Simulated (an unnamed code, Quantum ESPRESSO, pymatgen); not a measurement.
# Which functional reproduces the cell of Si3N4?, part 2 of 2

A determination of Si3N4 (doi:10.1016/0272-8842(95)95885-L, 1995; from the Crystallography Open Database) has the symmetry P6_3/m by its coordinates and, in the standard setting, a = 7.6093 Å, c = 2.9079 Å; the temperature isn't stated. Of 1 other database entry left by a screen for date, conditions and known doubts (one for each paper, copies merged, outliers from papers on other subjects dropped), 1 agrees within 0.3 % on the edges; its volume differs by +0.3 %. The database also has entries of this formula in P31c, P6_3 and Fd-3m, which weren't examined. The runs start from another database entry of the same phase, not among these (a = 7.6044 Å, c = 2.9063 Å). The calculations give a static lattice, without the thermal and zero-point expansion that the measured cell holds, so a cell somewhat smaller than measured can be the better one. How near does each level of theory come, and at what cost?

Plane-wave DFT relaxations.

So far, conv a (Å): step 2 (PBE, the base run) 7.66; step 3 (LDA) 7.57.

### 4. PBE (QE, SSSP)

Level of this step: DFT, PBE, plane waves, SSSP 1.3 efficiency potentials, scalar-relativistic, no spin, cell and ions relaxed at zero pressure, no thermal or zero-point expansion (Quantum ESPRESSO).

Another program, Quantum ESPRESSO, with other potentials tests how much of the PBE result belongs to the implementation.

The input, pw.in:

```
&control
  calculation = 'vc-relax'
  pseudo_dir = './'
  outdir = './tmp'
  disk_io = 'none'
  tstress = .true.
  tprnfor = .true.
  forc_conv_thr = 3.89e-04
  etot_conv_thr = 1.0e-4
  nstep = 60
/
&system
  ibrav = 0
  nat = 14
  ntyp = 2
  ecutwfc = 50
  ecutrho = 400
  occupations = 'smearing'
  smearing = 'fd'
  degauss = 0.00367
/
&electrons
  conv_thr = 7.0e-08
  mixing_beta = 0.4
  electron_maxstep = 120
/
&ions
/
&cell
  press_conv_thr = 0.15
/
ATOMIC_SPECIES
  Si 28.085 Si.pbe-n-rrkjus_psl.1.0.0.UPF
  N 14.007 N.pbe-n-radius_5.UPF
CELL_PARAMETERS angstrom
  7.60440000 0.00000000 0.00000000
  -3.80220000 6.58560358 0.00000000
  0.00000000 0.00000000 2.90630000
ATOMIC_POSITIONS crystal
  Si 0.76847700 0.17455700 0.25000000
  Si 0.59392000 0.76847700 0.75000000
  Si 0.82544300 0.59392000 0.25000000
  Si 0.23152300 0.82544300 0.75000000
  Si 0.40608000 0.23152300 0.25000000
  Si 0.17455700 0.40608000 0.75000000
  N 0.03050000 0.33024000 0.25000000
  N 0.70026000 0.03050000 0.75000000
  N 0.66976000 0.70026000 0.25000000
  N 0.96950000 0.66976000 0.75000000
  N 0.29974000 0.96950000 0.25000000
  N 0.33024000 0.29974000 0.75000000
  N 0.66666667 0.33333333 0.25000000
  N 0.33333333 0.66666667 0.75000000
K_POINTS automatic
  4 4 9 0 0 0
```

Launch:

```console
> OMP_NUM_THREADS=1 mpirun -n 4 pw.x -nk 4 -in pw.in > pw.x.log
```

Numbers of over 12 decimals in the logs are rounded to 6 here.

The program printed:

```text
Program PWSCF v.7.5 starts

     This program is part of the open-source Quantum ESPRESSO suite
     for quantum simulation of materials; please cite
         "P. Giannozzi et al., J. Phys.:Condens. Matter 21 395502 (2009);
         "P. Giannozzi et al., J. Phys.:Condens. Matter 29 465901 (2017);
         "P. Giannozzi et al., J. Chem. Phys. 152 154105 (2020);
          URL
     in publications or presentations arising from this work. More details at

[...]
-0.00000000  -0.00000061  -0.00000000           -0.00       -0.09       -0.00
   0.00000000   0.00000000  -0.00000204            0.00        0.00       -0.30

     Message from routine punch:
     Nothing written, as per user request (disk_io='none')

     [... timings left out ...]
=------------------------------------------------------------------------------=
   JOB DONE.
=------------------------------------------------------------------------------=
[key lines of the parts left out:]
!    total energy              =    -231.15513038 Ry
the Fermi energy is     9.3366 ev
convergence has been achieved in  18 iterations
```

Conventional cell: a = 7.6631 Å (+0.71 %), c = 2.9265 Å (+0.64 %); volume 10.631 Å³ an atom.

PBE (QE, SSSP): volume error +2.1 %, against +2.1 % for PBE; the edges move by 0.01 % at most.

### 5. PBEsol-D3(BJ)

PBEsol-D3(BJ) changes the functional and adds a dispersion term at once.

The input, input.yaml:

```yaml
crystal:
  lattice:
    - [7.6044, 0.0, 0.0]
    - [-3.8022, 6.5856035805, 0.0]
    - [0.0, 0.0, 2.9063]
  atoms:
    - { symbol: Si, position: [0.768477, 0.174557, 0.25] }
    - { symbol: Si, position: [0.59392, 0.768477, 0.75] }
    - { symbol: Si, position: [0.825443, 0.59392, 0.25] }
    - { symbol: Si, position: [0.231523, 0.825443, 0.75] }
    - { symbol: Si, position: [0.40608, 0.231523, 0.25] }
    - { symbol: Si, position: [0.174557, 0.40608, 0.75] }
    - { symbol: "N", position: [0.0305, 0.33024, 0.25] }
    - { symbol: "N", position: [0.70026, 0.0305, 0.75] }
    - { symbol: "N", position: [0.66976, 0.70026, 0.25] }
    - { symbol: "N", position: [0.9695, 0.66976, 0.75] }
    - { symbol: "N", position: [0.29974, 0.9695, 0.25] }
    - { symbol: "N", position: [0.33024, 0.29974, 0.75] }
    - { symbol: "N", position: [0.6666666667, 0.3333333333, 0.25] }
    - { symbol: "N", position: [0.3333333333, 0.6666666667, 0.75] }
kpoints:
  mp_grid: { grid: [4, 4, 9] }
scf:
  occupations: { method: fermi_dirac, width: 0.05 }
hamiltonian:
  xc: pbesol
  pseudopotentials: { kind: paw, paw: { folder: soft_1 }, xc_functional: pbe }
  dispersion: d3bj
relax:
  f_tol: 0.01
  max_steps: 60
  cell: { stress_tol: 0.02 }
output:
  forces: true
  stress: true
```

Launch:

```console
> dft run input.yaml --threads 4 --pin off --max-ram 8192MiB --backend cpu --events-out ev --progress --plain --runs-dir out
```

The program printed:

```text
[...]
Crystal: 14 atoms, lattice volume = 145.546 Å³
Basis set: ecut = 420 eV, 2823 PW (Γ), exchange–correlation on 108×108×40 points (8 copies of the dense FFT grid, shifted against one another)
Bands: 46, of which v1, the nominal top of the filled ones, is band 32 counted from 1 (31 counted from 0)
Symmetry: 12 space group operations
[...]
k-points: 20 of 144
[...]
- { symbol: N, position: [0.028921, 0.329786, 0.250000] }
    - { symbol: N, position: [0.699135, 0.028921, 0.750000] }
    - { symbol: N, position: [0.670214, 0.699135, 0.250000] }
    - { symbol: N, position: [0.971079, 0.670214, 0.750000] }
    - { symbol: N, position: [0.300865, 0.971079, 0.250000] }
    - { symbol: N, position: [0.329786, 0.300865, 0.750000] }
    - { symbol: N, position: [0.666667, 0.333333, 0.250000] }
    - { symbol: N, position: [0.333333, 0.666667, 0.750000] }
[key lines of the parts left out:]
SCF converged after 5 iterations
Free energy (F): -6776.625965 eV
Fermi energy:    10.401419 eV
P = ⅓ Tr σ = -0.0004 GPa (-0.004 kbar)
```

Run time: 13 s. Hardware: 4 threads; peak memory 0.53 GiB.

Conventional cell: a = 7.5909 Å (-0.24 %), c = 2.8992 Å (-0.30 %); volume 10.334 Å³ an atom.

PBEsol-D3(BJ): volume error -0.8 %, against +2.1 % for PBE; the edges move by 0.94 % at most.

### 6. All runs together

```tsv
run	Δa (%)	Δc (%)	c/a	ΔV (%)	largest atom shift from the start (Å)	wall time
PBE	+0.71	+0.63	0.3819	+2.1	0.004	14 s
LDA	-0.47	-0.57	0.3818	-1.5	0.007	12 s
PBE (QE, SSSP)	+0.71	+0.64	0.3819	+2.1	0.003	–
PBEsol-D3(BJ)	-0.24	-0.30	0.3819	-0.8	0.012	13 s
```

The measured c/a is 0.3822. Shifts are changes of fractional coordinates times the final cell. The unnamed code times are on 4 threads of Arm Neoverse V2, shared host.

### 7. Summary of results

```json
{
 "measured volume": "10.415 Å³ an atom",
 "range over the levels shown, base settings": "-1.5 to +2.1 %",
 "a, PBEsol-D3(BJ)": "7.5909 Å (measured 7.6093 Å)",
 "c, PBEsol-D3(BJ)": "2.8992 Å (measured 2.9079 Å)"
}
```

What this shows: Among the levels shown here at base settings, second runs of a level in another program or with other potentials apart, nearest the measured volume is PBEsol-D3(BJ) (-0.8 %) and furthest PBE (+2.1 %). Thermal and zero-point motion add to the measured volume, from a few tenths of a percent in stiff or open networks to a few percent in soft salts, soft metals and crystals of the lightest elements, and a static lattice lacks it, so the fair target lies somewhat below the measured value, by an amount that wasn't calculated. The other entries differ from the reference by up to 0.3 % in volume. The order among levels that lie close together is therefore not settled, and convergence was looked at for the base level at most. LDA and PBE bracket the measured volume, as they mostly do. PBE (QE, SSSP) lands 0.0 points from the PBE run in the unnamed code; its own cutoff and mesh weren't tested. No denser mesh or higher cutoff was run at the base level, so convergence in that isn't shown. Among the unnamed-code levels shown, wall times run from 12 s (LDA) to 14 s (PBE); they depend on the number of relaxation steps and on a shared host as well as on the functional. The series held 1 more run that this account leaves out. Their results may lie outside the ranges given here.

[Logs are printed without paths, hosts, clocks, repeated set-up lines and the standing remarks that a program may print on its own settings, such as how far it seeks lower states.]

[Hosts, paths, dates, database ids (printed as entryN), source tags and the programs' standing remarks are cut or masked in the printed files.]

[Quantum ESPRESSO's closing line is left out.]
